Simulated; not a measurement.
# Debugging a many-body input for Cs2SnI6 (Fm-3m)

What is wrong with this input for Cs2SnI6 (Fm-3m)?

Main program and level: unnamed code; G0W0 on PBE, plane waves, PAW.

**1. The starting structure**

The structure is cubic, space group Fm-3m (No. 225). Conventional cell: a = 11.628 Å, b = 11.628 Å, c = 11.628 Å, α = 90.00°, β = 90.00°, γ = 90.00°. Cs has 12 I at 4.11 Å nearest. Sn has 6 I at 2.85 Å nearest. Nearest to I lie 1 Sn at 2.85 Å and 4 Cs at 4.11 Å. Farther neighbours and most contacts between anions are not listed.

The cell and positions come from the Crystallography Open Database and are kept as given unless a step says otherwise. Spin-orbit coupling is left out unless a step names it. The default PAW set here is soft_2. Its files were made with PBE.

**2. First try**

Input file input.yaml:

```yaml
crystal:
  lattice:
    - [0.0, 5.8138, 5.8138]
    - [5.8138, 0.0, 5.8138]
    - [5.8138, 5.8138, 0.0]
  atoms:
    - { symbol: Cs, position: [0.25, 0.25, 0.25] }
    - { symbol: Cs, position: [0.75, 0.75, 0.75] }
    - { symbol: Sn, position: [0.0, 0.0, 0.0] }
    - { symbol: I, position: [0.75464, 0.24536, 0.24536] }
    - { symbol: I, position: [0.24536, 0.75464, 0.24536] }
    - { symbol: I, position: [0.24536, 0.75464, 0.75464] }
    - { symbol: I, position: [0.75464, 0.24536, 0.75464] }
    - { symbol: I, position: [0.24536, 0.24536, 0.75464] }
    - { symbol: I, position: [0.75464, 0.75464, 0.24536] }
kpoints:
  mp_grid: { grid: [2, 2, 2] }
hamiltonian:
  xc: pbe
scf:
  occupations: { method: fixed }
gw:
  n_empty_bands: 414
  ecut_chi: 60
  qp_bands: [v3, c3]
  qp_kpoints: band_edges
  screening: { model: hybertsen_louie }
```

Started as:

```bash
> dft run input.yaml --threads 3 --pin off --max-ram 64512MiB --backend cuda --events-out ev --progress --plain --runs-dir out --devices 1 --max-vram 24GiB  # rebuilt from the run's record
```

Numbers of over 12 decimals in the logs are rounded to 6 here.

Output:

```text
Error: YAML parse error: error: line 27 column 23: unknown variant `hybertsen_louie`, expected one of godby_needs, contour_deformation
  --> <input>:27:23
   |
25 |   qp_bands: [v3, c3]
26 |   qp_kpoints: band_edges
27 |   screening: { model: hybertsen_louie }
   |                       ^ unknown variant `hybertsen_louie`, expected one of godby_needs, contour_deformation
```

It took 0.03 s on 3 threads of AMD EPYC 7R13 (Zen 3), shared host; peak memory 0.028 GiB.

**What went wrong?**

The program refused the input before any cycle.

The program's message: “Error: YAML parse error: error: line 27 column 23: unknown variant `hybertsen_louie`, expected one of godby_needs, contour_deformation”

The fault: unknown screening model. The program knows two models, a plasmon pole and contour deformation.

**3. A better input**

G0W0 replaces the xc potential by the self-energy, built once from these orbitals. Only a window of levels is corrected, while the sums run over the empty bands that the input names.

Changes to input.yaml since step 2:

```diff
@@ -22,6 +22,6 @@
 gw:
-  n_empty_bands: 414
-  ecut_chi: 60
+  n_empty_bands: 478
+  ecut_chi: 66
   qp_bands: [v3, c3]
   qp_kpoints: band_edges
-  screening: { model: hybertsen_louie }
+  screening: { model: contour_deformation }
```

Output:

```text
GPUs: using 1 of 1 available (devices: 1).
[...]
device memory: the entry about to start is reckoned to put 4.9 GiB on a device that reports 71.1 GiB free (of which the cap on the GPU budget leaves the run 24.0 GiB)
GPU FFT provider: cuFFT
GPU libraries: cuBLAS 13.8.2, cuFFT 12.4.0, cuSOLVER 12.3.4
Crystal: 9 atoms, lattice volume = 393.016 Å³
Basis set: ecut = 420 eV, 7727 PW (Γ)
Bands: 81, of which v1, the nominal top of the filled ones, is band 67 counted from 1 (66 counted from 0)
Symmetry: 48 space group operations
[...]
k-points: 3 of 8
[...]
GPU buffer pool allocated for 216000 grid points (all kernels)
GPU transforms: local potential and band sums: pruned to the plane-wave sphere, on 54×60×60
[...]
SCF iter   1: F=—  HF=-62451.184720 eV  |F-HF|=—  |Δ(HF+E_count)|=         —  Δρ=1.01e-3  dr2=6.95e-3  ethr=1.77e-3  ⟨swp⟩=6.0  Hψ=830  notcnv=0  defer=32
[...]
0    65      4.6906   -17.8746     2.5005   -14.8734  0.6684     4.1264     4.1900  root
     0    66      4.6906   -17.8746     2.5005   -14.8734  0.6684     4.1264     4.1900  root
     0    67      4.6906   -17.8746     2.5005   -14.8734  0.6684     4.1264     4.1900  root
     0    68      4.8331   -10.3356    -2.6701   -13.3544  0.6798     5.2032     5.1818  root
     0    69      8.7208    -7.6863    -3.8335   -11.9487  0.6895     9.1909     9.1496  root
     0    70      8.7208    -7.6863    -3.8335   -11.9487  0.6895     9.1909     9.1496  root
     1    65      4.3105   -17.4820     2.6125   -14.3359  0.6677     3.6947     3.7769  root
     1    66      4.4010   -17.6051     2.3675   -14.7741  0.6656     3.8857     3.9375  root
[...]
2    67      4.6622   -17.7846     2.4921   -14.7907  0.6683     4.0962     4.1604  root
     2    68      6.1632   -11.6869    -3.0140   -15.1930  0.6783     6.7143     6.6554  root
     2    69      9.2347    -8.1777    -4.0507   -12.7020  0.6771     9.7631     9.7082  root
     2    70      9.2347    -8.1777    -4.0507   -12.7020  0.6771     9.7631     9.7082  root
[key lines of the parts left out:]
SCF converged after 7 iterations
Free energy (F): -62451.183874 eV
Fermi energy:    4.690646 eV
```

Elapsed: 10 s, on 1 × NVIDIA H100 80GB HBM3 (shared by 3 runs) with 3 threads; peak memory 1.7 GiB.

In the SCF lines HF is the Harris–Foulkes energy and dr2 the Hartree energy of the density residual, in eV; the loop may stop once dr2 is under the threshold and the program's other checks hold. Hψ counts applications of the Hamiltonian.

This step gave:

| Item | Value |
| --- | --- |
| bands summed | 545 |
| RPA ε∞ on this mesh (eigenvalues) | 11.54, 11.54, 11.54 |
| plane waves in the screening matrix | 531 |
| q-points in the mesh | 8 |
| G0W0 gap on the mesh | 0.9918 eV |
| k of the valence top | 0, 0, 0 |
| k of the conduction bottom | 0, 0, 0 |
| starting gap on the mesh | 0.1424 eV |
| Z at the valence top | 0.6684 |
| Z at the conduction bottom | 0.6798 |
| least direct G0W0 gap on the computed points | 0.9918 eV |

The gap on the mesh goes from 0.14 eV to 0.99 eV, a correction of +0.85 eV. Between the two edge states, bare exchange in place of the xc potential would open the gap by 6.02 eV, and correlation takes back 5.17 eV.

**4. Outcome**

```json
{"first try": "refused after 0.03 s", "better run": "G0W0 gap on the mesh 0.99 eV (2×2×2 mesh, 478 empty bands, screening to 66 eV)"}
```

In words: The second run differs in: empty bands, screening cutoff (eV) and frequency model. Bands and cutoff are finite, so the gap is not at the basis limit. The miss can reach some tenths of an eV and take either sign; the mesh is an error of its own. The 2×2×2 mesh is coarse for this cell (its supercell is 16 Å along the shortest edge). The RPA ε∞ on it, from the PBE start, is 11.54; such meshes misread the long-range screening, most where the gap is narrow. The many-body steps are scalar-relativistic: spin-orbit coupling is not in them.

[Paths, hosts, dates, memory and timing lines, banners, echoed tables and standing remarks are left out of the program output.]

[Logs are printed without paths, hosts, clocks, repeated set-up lines and the standing remarks that a program may print on its own settings, such as how far it seeks lower states.]

[Runs of the session that timed out or met a known fault of the program may be left out.]

[Cells called generated may have been cut or substituted from an entry of the Crystallography Open Database or the Materials Project.]

[Hosts, paths, dates, database ids (printed as entryN), source tags and the programs' standing remarks are cut or masked in the printed files.]
